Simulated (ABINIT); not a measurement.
# LiHF2 (C2/m): changed settings of a GW run in ABINIT, part 3 of 3

A base run on LiHF2 (C2/m), then changed inputs.

ABINIT 10.8.3.22 (patched build); PBEsol and many-body steps on it, plane waves. Known limits of the many-body steps: not at the basis limit; coarse k mesh.

So far. Step 3 (Base): The gap on the mesh goes from 8.41 eV to 13.07 eV, a correction of +4.67 eV. Step 4 (Broadening of the poles): Against G0W0 in ABINIT (4×4×2 mesh, 20 bands, screening to 87.1 eV, Godby-Needs plasmon pole), the gap moves by +0.000 eV.

### Step 10. A keyword of another program

Level of this step: G0W0 on PBEsol, plane waves, norm-conserving pseudopotentials (ABINIT).

The input, run.abi:

```
acell 3*1.0 Angstrom
rprim 
  2.547496000000 -1.534899000000 0.000000000000
  2.547496000000 1.534899000000 0.000000000000
  -2.526944000000 -0.000000000000 4.201520000000
ntypat 3
znucl 3 1 9
natom 4
typat 1 2 3 3
xred 
  0.000000000000 0.000000000000 0.000000000000
  0.000000000000 0.000000000000 0.500000000000
  0.209803000000 0.209803000000 0.750702000000
  0.790197000000 0.790197000000 0.249298000000
pp_dirpath "pseudos"
pseudos "Li.upf, H.upf, F.upf"
ecut 36
ngkpt 4 4 2
nshiftk 1
shiftk 0 0 0
kptopt 1
chksymbreak 0
istwfk *1
occopt 1
irdwfk 1
optdriver 4
nband 20
gwcalctyp 0
ecutsigx 36
symsigma 1
nkptgw 2
kptgw 
  0.0000000000 0.0000000000 0.5000000000
  0.0000000000 0.0000000000 0.0000000000
bdgw 
  8 11
  8 11
ecuteps 3.2
irdscr 1
ppmodel 1
ecut_chi 100
indata_prefix "in"
outdata_prefix "out"
tmpdata_prefix "tmp"
```

The run is started by

```sh
abinit run.abi > log
```

Log:

```text
.Version 10.8.3.22 of ABINIT. v10.8.2 released Aug 2026.

 Symmetries : space group C2/m (# 12); Bravais mC (1-face-center monocl.)
================================================================================
 Values of the parameters that define the memory need of the present run
     intxc =       0    ionmov =       0      iscf =       7    lmnmax =       5
     lnmax =       5     mgfft =      54  mpssoang =       3    mqgrid =    3001
     natom =       4  nloc_mem =       1    nspden =       1   nspinor =       1
    nsppol =       1      nsym =       4    n1xccc =    2501    ntypat =       3
    occopt =       1   xclevel =       2
-    mband =          20        mffmem =           1         mkmem =          14
       mpw =        2327          nfft =       55296          nkpt =          14
================================================================================
  Rough estimation (10% accuracy) of disk space for files :
================================================================================

--------------------------------------------------------------------------------
------------- Echo of variables that govern the present computation ------------
--------------------------------------------------------------------------------
 -outvars: echo values of preprocessed input variables --------
            acell      1.8897261259E+00  1.8897261259E+00  1.8897261259E+00 Bohr

             bdgw           8      11       8      11
      chksymbreak           0
             ecut      3.60000000E+01 Hartree
          ecuteps      3.20000000E+00 Hartree
         ecutsigx      3.60000000E+01 Hartree
          ecutwfn      3.60000000E+01 Hartree
-          fftalg         112
           irdscr           1
           irdwfk           1

[...]
2.50000000E-01  2.50000000E-01  0.00000000E+00
[...]
kptgw      0.00000000E+00  0.00000000E+00  5.00000000E-01
[...]
kptrlatt        4    0    0      0    4    0      0    0    2
          kptrlen      1.85301947E+01
P           mkmem          14
            natom           4
            nband          20
            ngfft          32      32      54
             nkpt          14
           nkptgw           2
           npweps          63
          npwsigx        2327
           npwwfn        2327
             nsym           4
           ntypat           3
              occ      2.000000  2.000000  2.000000  2.000000  2.000000  2.000000
                       2.000000  2.000000  2.000000  0.000000  0.000000  0.000000
                       0.000000  0.000000  0.000000  0.000000  0.000000  0.000000
                       0.000000  0.000000
        optdriver           4
            rprim      2.5474960000E+00 -1.5348990000E+00  0.0000000000E+00
[...]
spgroup          12

             xred      0.0000000000E+00  0.0000000000E+00  0.0000000000E+00
[...]
2.0980300000E-01  2.0980300000E-01  7.5070200000E-01
                       7.9019700000E-01  7.9019700000E-01  2.4929800000E-01
            znucl        3.00000    1.00000    9.00000

================================================================================

 chkinp: Checking input parameters for consistency.

--- !ERROR
message: |
    Found token: `ECUT_CHI` in the input file.
    This name is not one of the registered input variable names (see
    Action: check your input file. Perhaps you mistyped the input variable,
    or specified "img", although this was not permitted for this input variable.

--- from the log ---
Found token: `ECUT_CHI` in the input file.
    This name is not one of the registered input variable names (see
    Action: check your input file. Perhaps you mistyped the input variable,
    or specified "img", although this was not permitted for this input variable.
```

The job ended after 0.19 s (1 MPI rank of Arm Neoverse V2, shared host; peak memory 0.05 GiB).

The run stopped with an error after 0.19 s.

The program's words: Found token: `ECUT_CHI` in the input file. This name is not one of the registered input variable names (see Action: check your input file. Perhaps you mistyped the input variable, or specified "img", although this was not permitted for this input variable.

The fault put into this input: a keyword of another program.

### Step 11. The runs together

Times are wall times on 1 MPI rank of Arm Neoverse V2, shared host, good to a factor of about two. A run's time includes the screening step that it read.

| run | mesh | bands | screening cutoff (eV) | DFT gap (eV) | gap on the mesh (eV) | direct (eV) | ε∞ used | time |
| --- | --- | --- | --- | --- | --- | --- | --- | --- |
| base | 4×4×2 | 20 | 87.1 | 8.408 | 13.074 | 13.074 | 2.02 | 8.6 s |
| broadening of the poles | 4×4×2 | 20 | 87.1 | 8.408 | 13.074 | 13.074 | 2.02 | 8.6 s |
| exchange cutoff | 4×4×2 | 20 | 87.1 | 8.408 | 13.082 | 13.082 | 2.02 | 9.2 s |
| fewer bands in the self-energy | 4×4×2 | 18 | 87.1 | 8.408 | 13.087 | 13.087 | 2.02 | 8.5 s |
| scissors in G | 4×4×2 | 20 | 87.1 | 8.408 | 13.114 | 13.114 | 2.02 | 8.5 s |

### Step 12. What came out

| Property | Result |
| --- | --- |
| base | 13.074 eV |
| broadening of the poles | 13.074 eV |
| exchange cutoff | 13.082 eV |
| fewer bands in the self-energy | 13.087 eV |
| scissors in G | 13.114 eV |
| known limits | not at the basis limit; coarse k mesh |

In words: Broadening of the poles: no change against base (keys changed: zcut). Exchange cutoff: +0.008 eV against base (keys changed: ecutsigx). Fewer bands in the self-energy: +0.013 eV against base (keys changed: nband). Scissors in G: +0.040 eV against base (keys changed: mbpt_sciss). Bands and cutoff are finite, so the gap is not at the basis limit. The miss can reach some tenths of an eV and take either sign; the mesh is an error of its own. In the G0W0 runs levels were corrected at 2 k points alone, so a gap called «on the mesh» is the least over those, and an edge elsewhere would be missed. The 4×4×2 mesh is coarse for this cell, which bears on the long-range parts of exchange and screening.

[Paths, hosts, dates, memory and timing lines, banners, echoed tables and standing remarks are left out of the program output.]

[Logs are printed without paths, hosts, clocks, repeated set-up lines and the standing remarks that a program may print on its own settings, such as how far it seeks lower states.]

[Runs of the session that timed out or met a known fault of the program may be left out.]

[Hosts, paths, dates, database ids (printed as entryN), source tags and the programs' standing remarks are cut or masked in the printed files.]

[G0W0 gaps are taken among the corrected bands and points alone; a level outside them can change the order at an edge.]

[Where the unnamed code stands beside ABINIT at settings called matched, ABINIT's density can come from a denser mesh and the files from another edition; pairs whose starting gaps differed by over 0.03 eV were left out, so agreement reads better than it is.]
